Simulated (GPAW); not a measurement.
**Energy-loss spectra of ZnSe (Stilleite) at finite momentum**

What would EELS show for ZnSe (Stilleite) at finite q?

Method: DFT, LDA, plane-wave PAW (GPAW data sets), scalar-relativistic, RPA, finite momentum transfer, in GPAW 26.7.0.

## 1. The starting structure

The structure is cubic, space group F-43m (No. 216). Conventional cell: a = 5.668 Å, b = 5.668 Å, c = 5.668 Å, α = 90.00°, β = 90.00°, γ = 90.00°. Nearest to Se lie 4 Zn at 2.45 Å. Nearest to Zn lie 4 Se at 2.45 Å. Farther neighbours and most contacts between anions are not listed.

Coordinates:

```cif
data_structure
_symmetry_space_group_name_H-M 'F-43m'
_symmetry_Int_Tables_number 216
_cell_length_a 5.6676
_cell_length_b 5.6676
_cell_length_c 5.6676
_cell_angle_alpha 90.000
_cell_angle_beta 90.000
_cell_angle_gamma 90.000
_cell_volume 182.05
loop_
_atom_site_label
_atom_site_type_symbol
_atom_site_symmetry_multiplicity
_atom_site_Wyckoff_symbol
_atom_site_fract_x
_atom_site_fract_y
_atom_site_fract_z
_atom_site_occupancy
Se1 Se 4 c 0.25000 0.25000 0.25000 1
Zn1 Zn 4 a 0.00000 0.00000 0.00000 1
```

## 2. Ground state

The self-consistent density comes first; it also tells whether there is a gap, which decides the occupations and the need for a Drude term.

This step: DFT, LDA, plane-wave PAW (GPAW data sets), scalar-relativistic, ground state (GPAW 26.7.0).

Contents of gs.py:

```python
from ase import Atoms
from ase.dft.bandgap import bandgap
from gpaw import GPAW, PW, FermiDirac

atoms = Atoms(['Se', 'Zn'],
              cell=[[0.000000000000, 2.833800000000, 2.833800000000],
                    [2.833800000000, 0.000000000000, 2.833800000000],
                    [2.833800000000, 2.833800000000, 0.000000000000]],
              scaled_positions=[[0.750000000000, 0.750000000000, 0.750000000000],
                                [0.000000000000, 0.000000000000, 0.000000000000]],
              pbc=[True, True, True])
atoms.calc = GPAW(mode=PW(500), xc='LDA', kpts={'size': (7, 7, 7), 'gamma': True},
                  occupations=FermiDirac(0.05), maxiter=150, txt='gs.txt')
print('energy (eV)', atoms.get_potential_energy())
print('Fermi level (eV)', atoms.calc.get_fermi_level())
print('valence electrons', atoms.calc.get_number_of_electrons())
print('gap (eV)', bandgap(atoms.calc, output=None)[0])
print('direct gap (eV)', bandgap(atoms.calc, direct=True, output=None)[0])
atoms.calc.write('gs.gpw')
```

The run is started by

```sh
> OMP_NUM_THREADS=1 python gs.py
```

Numbers of over 12 decimals in the logs are rounded to 6 here.

The log of the run:

```text
__  _  _
 | _ |_)|_||  |
 |__||  | ||/\| - 26.7.0

Versions:
  Python: 3.12.14
  ASE:    3.29.0
  Numpy:  2.5.5
  Scipy:  1.18.1
  Libxc:  7.0.0

Input parameters:
  mode=PW(ecut=500.0),
  kpts=MonkhorstPack(size=(7, 7, 7), gamma=True),
  maxiter=150,
  occupations=Occupations(name='fermi-dirac', width=0.05, fixmagmom=False),
  xc=XC(name='LDA')

Diagonalizing LCAO Hamiltonian
Converting LCAO to pw mode

[...]
|          1 |        -3.075 |     2.000 |
|          2 |        -3.075 |     2.000 |
[...]
|         11 |         9.269 |     0.000 |
|         12 |         9.269 |     0.000 |

Gap: 1.044 eV
Transition (v -> c):
  (s=0, k=0, n=8, [0.00, 0.00, 0.00]) -> (s=0, k=0, n=9, [0.00, 0.00, 0.00])
No difference between direct/indirect transitions

--- standard output ---
energy (eV) -7.437766
Fermi level (eV) 4.104614
valence electrons 18.0
gap (eV) 1.044386
direct gap (eV) 1.044386
[key lines of the parts left out:]
Converged in 9 steps
Free energy:      -7.437766
dipole moment: (-7.137800, -7.137800, -7.137800)  # |e|*Ang
```

The job ended after 7.9 s (1 thread of Arm Neoverse V1, shared host; peak memory 0.13 GiB).

This step gave:

* energy: -7.438 eV
* Fermi energy: 4.105 eV
* gap on the k-mesh: 1.044 eV
* direct gap on the mesh: 1.044 eV
* electrons: 18

There is a gap, 1.04 eV on this mesh (points off the mesh can give less).

## 3. Bands for the response

The response needs many more empty bands than the density does.

This step: DFT, LDA, plane-wave PAW (GPAW data sets), scalar-relativistic, bands at fixed density (GPAW 26.7.0).

Contents of nscf.py:

```python
from ase.dft.bandgap import bandgap
from gpaw import GPAW, FermiDirac

calc = GPAW('gs.gpw').fixed_density(kpts={'size': (12, 12, 12), 'gamma': True}, nbands=39, convergence={'bands': 33},
                                    occupations=FermiDirac(0.001), txt='nscf.txt')
print('gap (eV)', bandgap(calc, output=None)[0])
print('direct gap (eV)', bandgap(calc, direct=True, output=None)[0])
print('top band over the Fermi level (eV)', min(calc.get_eigenvalues(kpt=k)[32] for k in range(len(calc.get_ibz_k_points()))) - calc.get_fermi_level())
calc.write('full.gpw', mode='all')
```

The run is started by

```sh
> OMP_NUM_THREADS=1 python nscf.py
```

The log of the run:

```text
Diagonalizing LCAO Hamiltonian
Converting LCAO to pw mode
convergence criteria:
- Maximum integral of absolute [eigenst]ate change: 4e-08 eV^2 / valence electron
maximum number of iterations: 150

SCF iterations
|iter     |      energy | eigst |  dens |
|iter:   1||             | +3.55 |       |
|iter:   2||             | +2.31 |       |
|iter:   3||             | +1.42 |       |
[...]
|iter:  26||             | -6.98 |       |
|iter:  27||             | -7.18 |       |
|iter:  28||             | -7.53c|       |
SCF steps: 28
  __  _  _
 | _ |_)|_||  |
 |__||  | ||/\| - 26.7.0

Versions:
  Python: 3.12.14
  ASE:    3.29.0
  Numpy:  2.5.5
  Scipy:  1.18.1
  Libxc:  7.0.0

Input parameters:
  mode=PW(ecut=500.0),
  convergence={'bands': 33},
  gpts=array([21, 21, 21]),
  kpts=MonkhorstPack(size=(12, 12, 12), gamma=True),
  maxiter=150,
  nbands=39,
  occupations=Occupations(name='fermi-dirac', width=0.001, fixmagmom=False),
  parallel={},
  xc=XC(name='LDA')

--- standard output ---
gap (eV) 1.044386
direct gap (eV) 1.044386
top band over the Fermi level (eV) 29.862500
```

It took 2.7 min on 1 thread; peak memory 0.21 GiB.

## 4. Loss at finite momentum

At finite momentum transfer the loss function −Im 1/ε shows plasmons and single-particle transitions.

This step: DFT, LDA, plane-wave PAW (GPAW data sets), scalar-relativistic, RPA, finite momentum transfer (GPAW 26.7.0).

Contents of eels.py:

```python
import numpy as np
from gpaw.response.df import DielectricFunction

df = DielectricFunction('full.gpw', frequencies={'type': 'nonlinear', 'domega0': 0.03, 'omega2': 8},
                        ecut=50,
                        eta=0.1,
                        nbands=33,
                        txt='df.txt')
for i, q_c in enumerate([[0.0000000000, 0.0833333333, 0.0000000000], [0.0000000000, 0.2500000000, 0.0000000000], [0.0000000000, 0.5000000000, 0.0000000000]]):
    df.get_eels_spectrum(xc='RPA', q_c=np.array(q_c), filename=f'eels_{i}.csv')
```

The run is started by

```sh
> OMP_NUM_THREADS=1 python eels.py
```

The log of the run:

```text
Using integrator: PointIntegrator
NonLinearFrequencyDescriptor(from 0.000 to 52.646 eV, 472 points)
Nonperiodic BCs:  [False False False]
Using integrator: PointIntegrator
NonLinearFrequencyDescriptor(from 0.000 to 52.646 eV, 472 points)
Nonperiodic BCs:  [False False False]

Calculating chi0 body with:
    Ground state adapter containing:
    Number of spins: 1
    Number of kpoints: 1728
    Number of irreducible kpoints: 72
    Number of completely occupied states: 9
    Number of partially occupied states: 9

    Linear response parametrization:
    q_c: [0.0, 0.0833333333, 0.0]
    Number of frequency points: 472
    Planewave cutoff: 50.0
    Number of bands: 33
    Number of planewaves: 36
    Broadening (eta): 0.1

Integrating chi0 body.

Symmetries of q_c:
    Direct symmetries (Uq -> q): 6
    Indirect symmetries (TUq -> q): 0
In total 6 allowed symmetries.

364 groups of equivalent kpoints. 78.935185% reduction.

Integral kind: spectral function
```

The job ended after 51 s (1 thread; peak memory 0.25 GiB).

Read-outs, printed or worked out from the files:

* centre of weight of the strongest loss peak in the window: 16.40 eV

The loss function −Im 1/ε(q,E) has structure finer than the step of the table below, so its rows give means over 1 eV, whole bins alone (the curve runs from 0 to 29.7 eV). Peaks (eV: height): q = 0.16 Å⁻¹ 15.6: 2.14, 17.4: 2.09; q = 0.48 Å⁻¹ 15.3: 1.65, 17.5: 1.79; q = 0.96 Å⁻¹ 19.8: 1.14, 21.6: 1.24.

The momentum lies along (0.58, -0.58, 0.58); shown as far as the bands summed reach, 30 eV. The loss function −Im 1/ε(q,E) by energy loss; means over each step:

```
energy loss (eV)  q = 0.16 Å⁻¹  q = 0.48 Å⁻¹  q = 0.96 Å⁻¹
               1       0.00204        9.2e-4        5.4e-4
               2        0.0193       0.00274       0.00126
               3        0.0337       0.00976       0.00421
               4        0.0767        0.0360        0.0106
               5        0.0744        0.0791        0.0279
               6         0.138        0.1000        0.0585
               7         0.164         0.146        0.0843
               8         0.198         0.161         0.127
               9         0.272         0.239         0.188
              10         0.397         0.340         0.207
              11         0.489         0.440         0.255
              12         0.613         0.533         0.378
              13         0.814         0.728         0.563
              14          1.23          1.00         0.576
              15          1.86          1.40         0.567
              16          1.93          1.40         0.606
              17          1.70          1.50         0.808
              18          1.48          1.55          1.04
              19          1.19          1.32          1.03
              20          1.18          1.21          1.06
              21          1.09          1.19          1.09
              22         0.997          1.08          1.13
              23         0.779         0.882          1.13
              24         0.674         0.759         0.985
              25         0.667         0.756          1.01
              26         0.543         0.647         0.905
              27         0.507         0.560         0.800
              28         0.465         0.477         0.662
              29         0.442         0.440         0.554
```

## 5. Loss with ALDA

The adiabatic LDA kernel adds short-range exchange and correlation to the response; in crystals it binds no excitons.

This step: DFT, LDA, plane-wave PAW (GPAW data sets), scalar-relativistic, linear-response TDDFT with the ALDA kernel, finite momentum transfer (GPAW 26.7.0).

Contents of eels.py:

```python
import numpy as np
from gpaw.response.df import DielectricFunction

df = DielectricFunction('full.gpw', frequencies={'type': 'nonlinear', 'domega0': 0.03, 'omega2': 8},
                        ecut=50,
                        eta=0.1,
                        nbands=33,
                        txt='df.txt')
for i, q_c in enumerate([[0.0000000000, 0.2500000000, 0.0000000000], [0.0000000000, 0.5000000000, 0.0000000000]]):
    df.get_eels_spectrum(xc='ALDA', q_c=np.array(q_c), filename=f'eels_{i}.csv')
```

The run is started by

```sh
> OMP_NUM_THREADS=1 python eels.py
```

The log of the run:

```text
Using integrator: PointIntegrator
NonLinearFrequencyDescriptor(from 0.000 to 52.646 eV, 472 points)
Nonperiodic BCs:  [False False False]
Using integrator: PointIntegrator
NonLinearFrequencyDescriptor(from 0.000 to 52.646 eV, 472 points)
Nonperiodic BCs:  [False False False]

Calculating chi0 body with:
    Ground state adapter containing:
    Number of spins: 1
    Number of kpoints: 1728
    Number of irreducible kpoints: 72
    Number of completely occupied states: 9
    Number of partially occupied states: 9

    Linear response parametrization:
    q_c: [0.0, 0.25, 0.0]
    Number of frequency points: 472
    Planewave cutoff: 50.0
    Number of bands: 33
    Number of planewaves: 37
    Broadening (eta): 0.1

Integrating chi0 body.

Symmetries of q_c:
    Direct symmetries (Uq -> q): 6
    Indirect symmetries (TUq -> q): 0
In total 6 allowed symmetries.

364 groups of equivalent kpoints. 78.935185% reduction.

Integral kind: spectral function
```

Wall time 34 s (1 thread); peak memory 0.45 GiB.

This step gave:

| Item | Value |
| --- | --- |
| centre of weight of the strongest loss peak in the window | 17.84 eV |

The loss function −Im 1/ε(q,E) has structure finer than the step of the table below, so its rows give means over 1 eV, whole bins alone (the curve runs from 0 to 29.7 eV). Peaks (eV: height): q = 0.48 Å⁻¹ 15.3: 1.69, 17.5: 1.88; q = 0.96 Å⁻¹ 19.8: 1.22, 21.6: 1.37.

The momentum lies along (0.58, -0.58, 0.58); shown as far as the bands summed reach, 30 eV. Table of loss function −Im 1/ε(q,E) by energy loss; means over each step:

```
energy loss (eV)  q = 0.48 Å⁻¹  q = 0.96 Å⁻¹
               1        9.5e-4        6.0e-4
               2       0.00278       0.00141
               3       0.00982       0.00457
               4        0.0369        0.0117
               5        0.0829        0.0333
               6         0.106        0.0696
               7         0.152        0.0985
               8         0.164         0.150
               9         0.246         0.222
              10         0.351         0.246
              11         0.455         0.303
              12         0.551         0.438
              13         0.756         0.610
              14          1.04         0.621
              15          1.46         0.623
              16          1.41         0.654
              17          1.55         0.883
              18          1.62          1.11
              19          1.37          1.10
              20          1.26          1.14
              21          1.27          1.21
              22          1.14          1.23
              23         0.923          1.21
              24         0.810          1.06
              25         0.782          1.05
              26         0.648         0.916
              27         0.551         0.772
              28         0.467         0.626
              29         0.425         0.518
```

## 6. Summary of results

```json
{
  "centre of weight of the strongest loss peak in the window (loss at finite momentum, q = 0.16 per Å)": "16.4 eV",
  "centre of weight of the strongest loss peak in the window (loss with ALDA, q = 0.48 per Å)": "17.8 eV"
}
```

**Reading.** At q = 0.16 Å⁻¹ the loss function has distinct maxima near 15.6 eV, 17.4 eV, 19.1 eV and 24.5 eV. Heights and fine structure depend on the k-mesh and the broadening typed. The window ends at 30 eV, and stronger loss can lie above it. Excitons are missing, and the LDA gap shifts the onset of loss.

[Machine, clock and banner lines and Python warnings are left out of the logs.]

[Logs are printed without paths, hosts, clocks, repeated set-up lines and the standing remarks that a program may print on its own settings, such as how far it seeks lower states.]

[Hosts, paths, dates, database ids (printed as entryN), source tags and the programs' standing remarks are cut or masked in the printed files.]
